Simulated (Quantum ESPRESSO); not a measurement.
# Calculated records

```json
{"subject": "Wannier-interpolated electron–phonon scattering in Pt (Fm-3m)", "lattice_ang": [[0.0, 1.9579, 1.9579], [1.9579, 0.0, 1.9579], [1.9579, 1.9579, 0.0]], "atoms": [["Pt", 0.0, 0.0, 0.0]], "method": "DFT PBEsol, scalar-relativistic, plane waves, PseudoDojo 0.4.1 norm-conserving pseudopotentials", "program": "Quantum ESPRESSO 7.5", "settings_of_one_run": "cutoff 1142.9 eV, cold occupations, smearing width 0.2721 eV, n Wannier 9, projections Pt: s;p;d, frozen window top 2.5 eV over the Fermi level, coarse k mesh 8×8×8, 4×4×4 q-mesh, 12×12×12 k-mesh, fine q mesh 20×20×20, fine mesh 40×40×40, delta width 0 eV; 0 is adaptive, window 0.32 eV, temperatures (150, 200, 273, 300, 400, 500) K", "cost": "13 runs, 53 min in all on 8 MPI ranks of Arm Neoverse V2, shared host (the runs of this entry)", "notes": "The last refinement of the mesh moved the resistivity by 8 %, so it is not converged, and no rank of the meshes against a measured value means much. Between 150 and 500 K the resistivity rises by a factor of 3.33, against 3.33 for a straight line through the origin; phonon scattering should fall faster than that line on cooling, so the temperature dependence is not converged. Spin–orbit coupling is left out, though Pt is heavy. The q mesh of ph.x (4×4×4), the k mesh and smearing of the ground state (12×12×12) and EPW’s coarse k mesh (8×8×8) were not varied. Only scattering by harmonic phonons counts; impurities, grain boundaries and thermal expansion are left out, and μ* is typed.", "results": {"wannier_functions_band_error": "9 functions; 4 meV r.m.s.", "coupling_constant_lambda_fine_k_32x32x32_q_16x16x16_width_0p1_ev_window_0p41_ev": "0.584", "omega_log": "9.77 meV", "tc_at_mu_star_0p13_allen_dynes": "1.7 K", "resistivity_at_300_k_24x24x24": "5.66 μΩ cm", "resistivity_at_300_k_32x32x32": "7.57 μΩ cm", "resistivity_at_300_k_40x40x40": "8.15 μΩ cm"}}
```

[The logs of pw.x and epw.x are selected lines.]

[Logs are printed without paths, hosts, clocks, repeated set-up lines and the standing remarks that a program may print on its own settings, such as how far it seeks lower states.]

[Hosts, paths, dates, database ids (printed as entryN), source tags and the programs' standing remarks are cut or masked in the printed files.]
